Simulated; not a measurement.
# InSe (layers cut from the bulk crystal): band gap by G0W0 on PBE, part 3 of 3

Wanted: the gap of InSe (layers cut from the bulk crystal) with a many-body correction, and the time that it takes.

PBE, then G0W0 on it, plane waves, PAW. Known limits of the many-body steps: finite bands, screening cutoff and k mesh; no spin-orbit coupling in G0W0; d shells not analysed; screening cutoff under 40 eV in some runs.

So far. Step 3 (The PBE band structure): Over mesh and path the gap is 0.784 eV, from k = (0.100, 0.000, 0.000) to k = Γ. The least direct gap found is 0.842 eV, at k = Γ. On the 6×6×1 mesh alone the same run gives 0.842 eV, so that mesh misses an edge of PBE: 0.842 − 0.784 = +0.058 eV. Step 4 (One-shot GW): Over all 7 irreducible mesh points the G0W0 gap is 1.359 eV, direct, at k = Γ. The PBE gap of this run on the mesh is 0.842 eV.

## Step 5: Spin-orbit coupling

This run has two-component orbitals with spin-orbit coupling.

This step: DFT, PBE with spin-orbit coupling, plane waves, PAW.

File input.yaml:

```yaml
crystal:
  lattice:
    - [4.0343717176, 0.0, 0.0]
    - [-2.0171858588, 3.4938683957, 0.0]
    - [0.0, 0.0, 67.2]
  atoms:
    - { symbol: Se, position: [0.3333333333, 0.6666666667, 0.3362946616] }
    - { symbol: In, position: [0.6666666667, 0.3333333333, 0.3554941913] }
    - { symbol: In, position: [0.6666666667, 0.3333333333, 0.3970705408] }
    - { symbol: Se, position: [0.3333333333, 0.6666666667, 0.4162101768] }
    - { symbol: Se, position: [0.6666666667, 0.3333333333, 0.4601272497] }
    - { symbol: In, position: [0.0, 0.0, 0.4792241869] }
    - { symbol: In, position: [0.0, 0.0, 0.5207758131] }
    - { symbol: Se, position: [0.6666666667, 0.3333333333, 0.5398727503] }
    - { symbol: Se, position: [0.3333333333, 0.6666666667, 0.5837898232] }
    - { symbol: In, position: [0.6666666667, 0.3333333333, 0.6029294592] }
    - { symbol: In, position: [0.6666666667, 0.3333333333, 0.6445058087] }
    - { symbol: Se, position: [0.3333333333, 0.6666666667, 0.6637053384] }
  periodic: [true, true, false]
kpoints:
  mp_grid: { grid: [6, 6, 1] }
  band_path:
    path:
      - [0.0, 0.0, 0.0]
      - [0.5, 0.0, 0.0]
      - [0.3333333333, 0.3333333333, 0.0]
      - [0.1, 0.0, 0.0]
    npoints: 1
hamiltonian:
  xc: pbe
scf:
  occupations: { method: fermi_dirac, width: 0.02 }
  n_extra_bands: 16
magnetization:
  noncollinear: true
  spin_orbit: true
output:
  eigenvalues: true
  forces: true
  stress: true
```

Launch:

```
$ dft run input.yaml --threads 3 --pin off --max-ram 92160MiB --backend cuda --events-out ev --progress --plain --runs-dir out --devices 1 --max-vram 13GiB
```

Numbers of over 12 decimals in the logs are rounded to 6 here.

The program printed:

```text
[...]
GPUs: using 1 of 1 available (devices: 1).
[...]
non-collinear run that drives no moment, with spin-orbit: no starting moment large enough to seed its density (crystal.atoms[].spin), no starting occupations that ask for one, no magnetisation constraint and no magnetic field, so the semilocal B_xc is pinned to zero
[...]
GPU FFT provider: cuFFT
GPU libraries: cuBLAS 13.8.2, cuFFT 12.4.0, cuSOLVER 12.3.4
Crystal: 12 atoms, lattice volume = 947.222 Å³
Basis set: ecut = 420 eV, 18573 PW (Γ), exchange–correlation on 54×54×900 points (8 copies of the dense FFT grid, shifted against one another)
Bands: 190, of which v1, the nominal top of the filled ones, is band 174 counted from 1 (173 counted from 0)
Symmetry: 12 space group operations + 12 with time reversal
[...]
k-points: 7 of 36 (time reversal used)
Projection manifold: j_resolved (fully-relativistic pseudo-atomic orbitals)
[...]
GPU buffer pool allocated for 328050 grid points (all kernels)
[...]
SCF iter   1: F=—  HF=-66421.572396 eV  |F-HF|=—  |Δ(HF+E_count)|=         —  Δρ=1.82e-2  dr2=5.98e0  dr2_m=0.00e0 (ungated)  ethr=3.10e-3  |M|=0.00e0 ∫|m|=0.00e0 μB  |m|>n=0.0e0 m-floor=0.0e0 τ_xc=0.0e0  β_m=0.30  ⟨swp⟩=10.6  Hψ=10125  notcnv=0
[...]
spin=Noncollinear: Resta preconditioning applied to the charge; magnetization (m_x, m_y, m_z) channels mix plain (no charge-response kernel on spin).
[...]
site 10: m = (+0.0000, +0.0000, +0.0000) μB, |m| = 0.0000 μB  (R = 1.10 Å)
  site 11: m = (+0.0000, +0.0000, +0.0000) μB, |m| = 0.0000 μB  (R = 1.10 Å)
Free energy (F): -66420.202633 eV
[...]
Internal energy: -66420.202633 eV  (E = F + TS)
E sigma→0 (E₀):  -66420.202633 eV
Fermi energy:    -5.089811 eV
[...]
--- Forces (eV/Å), atoms counted from 1 ---
  atom   1  Se    -0.00000000    -0.00000000    -0.07278957
  atom   2  In     0.00000000     0.00000000    -0.06576013
  atom   3  In     0.00000000     0.00000000    -0.00556222
  atom   4  Se    -0.00000000    -0.00000000    -0.02504397
  atom   5  Se    -0.00000000    -0.00000000     0.01610577
  atom   6  In     0.00000000     0.00000000    -0.00164629
  atom   7  In     0.00000000     0.00000000     0.00164629
  atom   8  Se    -0.00000000    -0.00000000    -0.01610577
  atom   9  Se    -0.00000000    -0.00000000     0.02504397
  atom  10  In     0.00000000     0.00000000     0.00556222
  atom  11  In     0.00000000     0.00000000     0.06576013
  atom  12  Se    -0.00000000    -0.00000000     0.07278957
  max |Σ_I F_I| component: 5.67e-17 eV/Å
--- 2D stress c σ (N/m, compression-positive) ---
        3.951065       0.000000       0.000000
        0.000000       3.951065       0.000000
        0.000000       0.000000       0.000000
  P = ½ c Tr σ = 3.9511 N/m
--- Band table (eV; the first three rows and the last of 7) ---
  k-point 0: bands = [... 170 lower, -6.0277, -6.0277, -5.5010, -5.5010, -4.6866, -4.6866, -4.1397, -4.1397, ... 12 higher]
  k-point 1: bands = [... 170 lower, -5.8606, -5.8606, -5.5511, -5.5511, -3.5962, -3.5962, -3.4382, -3.4382, ... 12 higher]
  k-point 2: bands = [... 170 lower, -6.3344, -6.3344, -6.2201, -6.2201, -3.6894, -3.6894, -3.6584, -3.6584, ... 12 higher]
  k-point 6: bands = [... 170 lower, -7.0117, -6.9311, -6.8893, -6.8294, -3.5605, -3.5159, -3.4353, -3.4103, ... 12 higher]
[key lines of the parts left out:]
SCF converged after 11 iterations
Magnetization: |M| = 0.0000 μB,  M = (+0.0000, +0.0000, +0.0000) μB
```

Run time: 12 s. Hardware: 1 × NVIDIA H100 80GB HBM3 (shared by 6 runs) with 3 threads of AMD EPYC 7R13 (Zen 3), shared host; peak memory 1.7 GiB; 21 s of CPU time.

This step gave:

* gap: 0.7706 eV
* valence top at: k = (0.100, 0.000, 0.000)
* conduction bottom at: Γ
* least direct gap: 0.8145 eV
* cell height: 67.2 Å
* thickness between outer atoms: 22.00 Å
* ionisation potential (top face): 5.457 eV
* electron affinity (top face): 4.687 eV

Over mesh and listed points the gap is 0.771 eV, from k = (0.100, 0.000, 0.000) to k = Γ. The least direct gap found is 0.814 eV, at k = Γ. On the 6×6×1 mesh alone the same run gives 0.814 eV, so that mesh misses an edge of PBE+SOC: 0.814 − 0.771 = +0.043 eV. PBE+SOC against PBE: 0.771 − 0.784 = −0.013 eV, with the same mesh, set of files (read in its fully relativistic form for the spin-orbit run) and cutoff, and both edges at the same k points. The spin-orbit run sees mesh and listed points alone, so its gap is an upper bound: the coupling can move an edge off these points, the more so as this crystal has no centre of inversion, and the change over the zone, its sign included where it is small, is not known.

## Step 6: Side by side

Each gap is the least one over the points named; times are wall times on shared hosts, not benchmarks. A G0W0 time includes the run's own self-consistent start. Runs with listed points see these and the mesh alone, so an edge that moves elsewhere is missed. Rows marked * are further runs, not shown as steps, whose inputs differ from the G0W0 step on the same start in the columns given; solver thresholds can differ too.

```csv
level,mesh,"files, cutoff","bands summed, screening",points,gap (eV),valence top,conduction bottom,least direct gap (eV),time
PBE,6×6×1,"soft_2 PAW, 420 eV",-,mesh and path,0.784,"(0.100, 0.000, 0.000)",Γ,0.842,12 s
PBE+SOC,6×6×1,"soft_2 PAW, 420 eV",-,mesh and listed points,0.771,"(0.100, 0.000, 0.000)",Γ,0.814,12 s
G0W0@PBE*,6×6×1,"soft_2 PAW, 420 eV","590, 38 eV",all 7 irreducible mesh points,1.337,Γ,Γ,1.337,79 s
G0W0@PBE,6×6×1,"soft_2 PAW, 420 eV","1346, 70 eV",all 7 irreducible mesh points,1.359,Γ,Γ,1.359,3.4 min
```

## Step 7: What came out

| Property | Result |
| --- | --- |
| PBE gap over mesh and path | 0.784 eV, from k = (0.100, 0.000, 0.000) to k = Γ |
| G0W0@PBE gap over all 7 irreducible mesh points | 1.359 eV, direct, at k = Γ |
| PBE+SOC gap over mesh and listed points | 0.771 eV |
| GW settings | 6×6×1 mesh, 1259 empty bands, screening to 70 eV |
| known limits | finite bands, screening cutoff and k mesh; no spin-orbit coupling in G0W0; d shells not analysed; screening cutoff under 40 eV in some runs |

What this shows: Over all 7 irreducible mesh points the G0W0 gap is 1.359 eV, direct, at k = Γ. The PBE gap of this run on the mesh is 0.842 eV. The two states that bound the G0W0 gap lie that far apart at the start, so the correction of the gap is 1.359 − 0.842 = +0.517 eV. The valence state moves by −5.823 − (−5.538) = −0.285 eV and the conduction state by −4.464 − (−4.696) = +0.232 eV, on the run's own scale; with 590 bands the edge states move by +0.002 and +0.497 eV, so the split between the edges depends on the bands and cutoff. Over mesh and path, PBE puts the valence top at k = (0.100, 0.000, 0.000), where no G0W0 correction was computed. The G0W0 gap over the whole zone is therefore not known from this run; at its settings it can only be equal to or under the 1.359 eV found, and no correction is carried over from another point. For the start itself the gap is 0.784 eV over mesh and path and 0.842 eV on the mesh of the G0W0 run. From 590 bands and 38 eV to 1346 bands and 70 eV the gap moves by 1.359 − 1.337 = +0.022 eV; bands and screening cutoff rise together, so their parts are not told apart. Two runs can't test a law of convergence, so the limit is not known. PBE+SOC against PBE: 0.771 − 0.784 = −0.013 eV, with the same mesh, set of files (read in its fully relativistic form for the spin-orbit run) and cutoff, and both edges at the same k points. The spin-orbit run sees mesh and listed points alone, so its gap is an upper bound: the coupling can move an edge off these points, the more so as this crystal has no centre of inversion, and the change over the zone, its sign included where it is small, is not known. What spin-orbit coupling does to the G0W0 levels was not computed, so no sum with the G0W0 gap is formed. For the G0W0 step: the program marks 2 of the 56 corrected levels as in doubt (Σc rises), neither edge state among them. The G0W0 runs are scalar-relativistic. One-shot GW is known to converge slowly in bands for compounds with shallow d shells. The cell holds In; the filling of the d shell and its place against the gap were not analysed here. No pair of G0W0 runs that differ in the mesh alone is shown (6×6×1 is a supercell whose nearest images lie 24 Å apart), so the error from the mesh is not known here. G0W0 is shown with one set of atomic data (soft_2 PAW), so the error from the files is not known here. A screening cutoff under 40 eV is crude: G0W0@PBE with 590 bands at 38 eV.

[Paths, hosts, dates, memory and timing lines, banners, echoed tables and standing remarks are left out of the program output.]

[Logs are printed without paths, hosts, clocks, repeated set-up lines and the standing remarks that a program may print on its own settings, such as how far it seeks lower states.]

[Runs of the session that timed out or met a known fault of the program may be left out.]

[Cells called generated may have been cut or substituted from an entry of the Crystallography Open Database or the Materials Project.]

[Hosts, paths, dates, database ids (printed as entryN), source tags and the programs' standing remarks are cut or masked in the printed files.]
